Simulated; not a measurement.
# Te_O in ZnO (P6_3mc), charge 0, part 2 of 2

How does the lattice of ZnO (P6_3mc) respond to Te_O at charge 0, and which states lie at the filling edge? The model is a cell of 72 host atoms with 1 O taken out and 1 Te put in.

Plane-wave PAW DFT, r2SCAN; relaxation and single points of a defect supercell.

So far: Starting point; Relaxation, r2SCAN.

**3. Single point**

Level of this step: plane-wave PAW DFT, r2SCAN; single point of a neutral defect supercell on the structure relaxed with r2SCAN; PAW set soft_1.

Defect states can disperse in a cell of this size, so the energy is taken again at a 2×2×2 shifted mesh, on the relaxed structure. This run also reports how far each state near the gap is spread.

The sampling is now a 2×2×2 shifted mesh.

Contents of q0.point/input.yaml:

```yaml
crystal:
  checkpoint: "../q0.relax.run"
  host: checkpoint
basis:
  ecutwfc: 500
  xc_grid: 2
hamiltonian:
  xc: r2scan
  pseudopotentials: { kind: paw, paw: { folder: soft_1 } }
kpoints:
  mp_grid: { grid: [2, 2, 2], shift: [0.5, 0.5, 0.5] }
scf:
  occupations: { method: fermi_dirac, width: 0.01 }
  max_iter: 80
output:
  forces: true
  eigenvalues: true
  charged_corrections:
    epsilon: [5.3, 5.3, 5.34]
    static_epsilon: [10.07, 10.07, 10.93]
    defect_position: [0.555556, 0.444444, 0.439946]
  eigenstates: { localisation: true }
  populations: true
  band_densities: [{ bands: [v1, v1] }, { bands: [c1, c1] }]
  write_density: true
  write_potential: true
  volumetric_format: npy
checkpoint:
  read: "../q0.relax.run"
  write: "../q0.point.run"
  compress: false
  write_wavefunctions: false
  write_every: 100000
```

Run with:

```console
> dft run input.yaml --threads 4 --pin off --max-ram 15073MiB --backend cpu --events-out ev --progress --plain --runs-dir out
```

Numbers of over 12 decimals in the logs are rounded to 6 here.

The program printed:

```text
[...]
crystal.checkpoint: the structure is that of <dir>, a `relax` run, at its step 7: its result, under r2scan at a charge of 0 e; 72 atoms read, 0 with a starting moment; crystal.structure_sha256 for this input is
[...]
Crystal: 72 atoms, lattice volume = 850.248 Å³
Basis set: ecut = 500 eV, 21561 PW (Γ), exchange–correlation on 144×144×160 points (8 copies of the dense FFT grid, shifted against one another)
Bands: 401, of which v1, the nominal top of the filled ones, is band 329 counted from 1 (328 counted from 0)
Symmetry: 1 space group operations
[...]
k-points: 4 of 8 (time reversal used)
[...]
Stability of the state it starts from, as read at its close in the unpolarized treatment: not read negative (Ritz values of 1 − χ₀K, real part plus size of imaginary part, from 0.99 to 1.1, by its mixing steps under no symmetry)
[...]
SCF iter   8: F=-146641.471383 eV  HF=-146641.471383 eV  |F-HF|=5.56e-9  |Δ(HF+E_count)|=   2.74e-9  Δρ=8.68e-7  dr2=1.00e-8  dr2_τ=1.76e-10  ethr=1.52e-11  ⟨swp⟩=10.2  Hψ=11175  notcnv=0
SCF 1 converged in 8 iterations: F = -146641.471383 eV  dr2 = 1.00e-8
[...]
SCF converged after 8 iterations
Free energy (F): -146641.471383 eV
[...]
Internal energy: -146641.471383 eV  (E = F + TS)
E sigma→0 (E₀):  -146641.471383 eV
Fermi energy:    8.649381 eV
[...]
--- Forces (eV/Å), atoms counted from 1 ---
  atom   1  Zn    -0.01664914     0.01147430     0.00434000
  atom   2  Zn     0.01901978    -0.01240838    -0.00142283
  atom   3  O     -0.02900730    -0.02835685    -0.00262043
  [... 23 atoms left out ...]
  atom  27  O     -0.00294115     0.00309518    -0.00522280
  [... 2 atoms left out ...]
  atom  30  Zn     0.00987309    -0.00367376    -0.00250963
  [... 2 atoms left out ...]
  atom  33  Zn    -0.01326716     0.00546129    -0.01201280
  [... 1 atom left out ...]
  atom  35  Te     0.02430512    -0.01324526    -0.00619083
  [... 1 atom left out ...]
  atom  37  Zn    -0.00850913     0.00821288     0.00479576
  atom  38  Zn    -0.00152868    -0.00000924     0.01320169
  [... 20 atoms left out ...]
  atom  59  O     -0.00701041     0.00380757    -0.00836228
  [... 2 atoms left out ...]
  atom  62  Zn     0.00405088    -0.00985450     0.00257550
  [... 4 atoms left out ...]
  atom  67  O      0.00913409     0.03706035    -0.00307593
  [... 5 atoms left out ...]
  max |Σ_I F_I| component: 1.33e-3 eV/Å
--- Band table (eV) ---
[...]
[... further k-points left out ...]
--- Löwdin populations: 72 sites ---
  site symbol       q [e]
     0     Zn     10.5161
     1     Zn     10.5150
     2      O      7.3158
  [... 23 atoms left out ...]
    26      O      7.3156
  [... 2 atoms left out ...]
    29     Zn     10.5855
  [... 2 atoms left out ...]
    32     Zn     10.5702
  [... 1 atom left out ...]
    34     Te     17.0240
  [... 1 atom left out ...]
    36     Zn     10.5250
    37     Zn     10.5856
  [... 20 atoms left out ...]
    58      O      7.3156
  [... 2 atoms left out ...]
    61     Zn     10.5854
  [... 4 atoms left out ...]
    66      O      7.3157
  [... 5 atoms left out ...]
  spilling = 0.009159 (of n_electrons = 658.000000)
--- Band densities, each state counted as filled ---
  window                                       electrons  max residual (eV)  cut levels
  bands: [v1, v1]                               2.000000             2.1e-9           0
  bands: [c1, c1]                               2.000000             7.0e-5           0
```

Elapsed: 3.8 min, on 4 threads of Arm Neoverse V1, shared host; peak memory 7.5 GiB; 15 min of CPU time.

The column dr2 measures how far the density is from self-consistency, as an energy; F and HF (Harris–Foulkes) agree once it is small.

Under r2SCAN at a 2×2×2 shifted mesh the largest force component on this structure is 0.04 eV/Å.

States next to the filling edge at the first k-point, on the run's own zero (eigenstates.tsv). The participation number counts the atoms that a state is spread over, of 72; bands count from 0.

```tsv
spin	band	energy (eV)	occupation	participation	largest share on	share
both	323	6.890	2.00	52.0	O44	0.04
both	324	7.008	2.00	55.2	O20	0.03
both	325	7.064	2.00	53.0	O52	0.04
both	326	7.507	2.00	7.5	Te35	0.33
both	327	7.599	2.00	8.0	Te35	0.31
both	328	7.728	2.00	7.4	Te35	0.32
both	329	10.035	0.00	70.2	O48	0.02
both	330	10.848	0.00	59.4	O48	0.03
both	331	10.953	0.00	57.0	Zn37	0.03
both	332	11.200	0.00	67.4	O23	0.02
both	333	11.744	0.00	58.7	O52	0.03
```

Under r2SCAN at the first k-point of a 2×2×2 shifted mesh, the highest filled state is spread over 7 of 72 atoms, and the lowest empty one, 2.31 eV above it, is spread over 70 of 72 atoms.

Valence electrons by atom (Löwdin), nearest atoms first, with the excess over far atoms of the same element, which can also hold differences between inequivalent host sites (the log counts sites from 0):

```tsv
atom	distance from the centre (Å)	electrons	excess
Te35	0.14	17.024	-
Zn30	2.38	10.585	0.069
Zn62	2.39	10.585	0.069
Zn38	2.41	10.586	0.069
Zn33	2.63	10.570	0.054
Zn37	3.17	10.525	0.009
O3	3.30	7.316	-0.003
O27	3.30	7.316	-0.003
```

Smooth density of the highest filled band in the ac plane at fractional y = 0.444, through the centre, with atoms of Zn and O and Te within 0.45 Å of it.

Ten steps, logarithmic in the rise over the least value, from '_' (0.00 Å⁻³) to '@' (0.14 Å⁻³), each cell a mean:
```
........::::--::..............................::--::..
........::::--::............................::----::..
..........::::................................::::::..
......................................................
......................................................
..........----::............----::............::--::..
..........::::..............::--::............::::::..
......................::..............::..............
......................................................
....................::::::::::..::::::::::............
::::::::::........::--==++==--::--======--::........::
::::::----::--==::::==**##**==__++****++--::--==::----
--::--++##%%%%%%==::++##%%##**++**%%##**==::**%%##%%**
==::--++%%@@@@@@++::++##%%%%@@@@%%%%%%**==--##@@@@@@##
--::::==++==++++--::++##%%##**++**%%##**--::==++==++++
::..::::::....::..::==++****--__++****++--....::..::::
............::....::::--====::::======--::............
..........----::......::::::....::::::........----::..
..........::--::..........::==++--............::--::..
..........................::++##==....::..............
............................----::....................
......................................................
......................................................
......................................................
```
Columns run along a (9.7 Å), rows up along c (10.4 Å). Atoms in or near the plane, at fractional coordinates: Zn at (0.23, 0.25), O at (0.21, 0.44), Zn at (0.21, 0.75), O at (0.21, 0.94), Zn at (0.56, 0.19), Te at (0.55, 0.43), Zn at (0.56, 0.74), O at (0.56, 0.94), Zn at (0.89, 0.25), O at (0.90, 0.44), Zn at (0.89, 0.75), O at (0.89, 0.94).

Smooth density of the lowest empty band in the ac plane at fractional y = 0.444, through the centre, with atoms of Zn and O and Te within 0.45 Å of it.

Ten steps, logarithmic in the rise over the least value, from '_' (0.01 × 1e-2 Å⁻³) to '@' (3.65 × 1e-2 Å⁻³), each cell a mean:
```
--==--::++%%%%**::--====::++%%%%**::--====::==##%%##--
::----::**@@@@##::--==--::**@@@@##----====::==%%@@%%==
::----::--****==::--====::--**##++::--====::::++##++::
======----::::::--========--::::----======----::::::--
==========------========++++==--==============------==
==--====--++**----------====++**--====--------==**====
--::::----====----::::--======++--==--::::::----====--
::::::--========--::::::--========--::::::::========--
::::::--==++++====--::::::--====----::::::--==++++====
--------==========----::::::::::::..::::--============
======----::--------::....::::--::::..::--------::::--
::----::::====::::::..::--==++++++==::..::::::--==--..
..::::::**@@%%++..__..--++++++==++++==::____--##@@%%==
__....::**@@%%**::____--++++==--==++==::____==##@@%%++
..::::..--++++--..__..::==++========--..__..::==++==::
::--------::::----::....--========--::..::::----::::::
------====------==--::..::----==--::....::--==------==
--::::--====**==----::..::::::::::::..::::==--++**----
::::::::----==----::::::::::----::::::..::----====----
::....::--====----::..::----++**==--::....::----==----
::::::----====--::....::--==========--::..::----====--
------------------::----====++++++==----::::----------
========--::::::----========----==========--::::::::--
======--::----::::======--::----::--======--::::--::::
```
Columns run along a (9.7 Å), rows up along c (10.4 Å). Atoms in or near the plane, at fractional coordinates: Zn at (0.23, 0.25), O at (0.21, 0.44), Zn at (0.21, 0.75), O at (0.21, 0.94), Zn at (0.56, 0.19), Te at (0.55, 0.43), Zn at (0.56, 0.74), O at (0.56, 0.94), Zn at (0.89, 0.25), O at (0.90, 0.44), Zn at (0.89, 0.75), O at (0.89, 0.94).

Valence density in the ac plane at fractional y = 0.444, through the centre, with atoms of Zn and O and Te within 0.45 Å of it. It is the smooth field of the valence electrons, not physical close to the nuclei.

Values in e/Å³, 13 rows by 16 columns, each cell a mean:
```
 0  0  1  6  2  0  0  1  4  4  1  0  0  2  6  2
 0  0  1  2  1  0  0  0  1  2  0  0  0  1  2  1
 0  0  1  8  2  0  0  0  3  4  0  0  0  1  9  1
 0  0  1 13  3  0  0  0  9 12  1  0  0  2 14  2
 0  0  0  0  0  0  0  0  0  0  0  0  0  0  0  0
 0  0  0  0  0  0  0  0  0  0  0  0  0  0  0  0
 0  0  1  3  1  0  0  1  3  3  1  0  0  1  3  1
 0  0  1  5  2  0  0  1  9  9  1  0  0  2  5  2
 0  0  0  1  1  0  0  0  1  1  0  0  0  0  1  0
 0  0  1 17  8  0  0  0  1  1  0  0  0  5 19  2
 0  0  0  2  1  0  0  1 11 14  1  0  0  1  3  0
 0  0  0  0  0  0  0  0  1  1  0  0  0  0  0  0
 0  0  0  1  0  0  0  0  0  1  0  0  0  0  1  0
```
Columns run along a (9.7 Å), rows up along c (10.4 Å). Atoms in or near the plane, at fractional coordinates: Zn at (0.23, 0.25), O at (0.21, 0.44), Zn at (0.21, 0.75), O at (0.21, 0.94), Zn at (0.56, 0.19), Te at (0.55, 0.43), Zn at (0.56, 0.74), O at (0.56, 0.94), Zn at (0.89, 0.25), O at (0.90, 0.44), Zn at (0.89, 0.75), O at (0.89, 0.94).

From the caveats of place-levels on the r2SCAN run of this state at a 2×2×2 shifted mesh, each cut to its opening words:

- charge 0: its displacements don't fall off away from the defect: farther atoms stand 0.051 Å off the host's places

**4. Summary of results**

```
charge                                                                 : 0
total moment                                                           : none, the run has no spin polarisation
energy gained in the first finished relaxation of this state as set up : 9.48 eV, from the randomly displaced start
largest displacement from the ideal sites                              : 0.65 Å
neighbours of Te35                                                     : Zn 2.45, Zn 2.45, Zn 2.45, Zn 2.50, O 3.29, O 3.31, Zn 3.31, O 3.31, O 3.31, O 3.31, O 3.31, O 3.32, O 3.32, O 3.32 Å
move of Te35 off its site                                              : 0.14 Å
highest filled state at the first k-point                              : spread over 7 of 72 atoms
lowest empty state at the first k-point                                : 2.31 eV above it, spread over 70 of 72 atoms
```

At charge 0 the cell relaxes by 9.48 eV from its start (a figure that depends in part on that start) in its first finished relaxation; after the last one (r2SCAN) atoms stand up to 0.65 Å from the ideal sites; at the first k-point the highest filled state is spread over 7 of 72 atoms and the lowest empty one lies 2.31 eV above it. place-levels (r2SCAN) holds charge 0 at 0 μB, and puts (+1/0) at 0.24 eV and (0/−1) at 1.26 eV (with band filling) above the valence top, with a gap of 1.23 eV. The energy fell by 9.475 eV from the randomly displaced start; against the sites as typed, Zn33 ends farthest off, by 0.65 Å, once the mean shift is taken out. Keep in mind: r2SCAN makes the gap too small and tends to spread out bound carriers; spin–orbit coupling, which can matter with heavy atoms, is left out.

[Logs are printed without paths, hosts, clocks, repeated set-up lines and the standing remarks that a program may print on its own settings, such as how far it seeks lower states.]

[Hosts, paths, dates, database ids (printed as entryN), source tags and the programs' standing remarks are cut or masked in the printed files.]

[A defect's name tells the site on which it was built; relaxed atoms can leave that site.]

[For some hosts the program warned that the k-mesh of the response run may be too coarse for force constants and the static dielectric constant; such warnings are not shown here.]
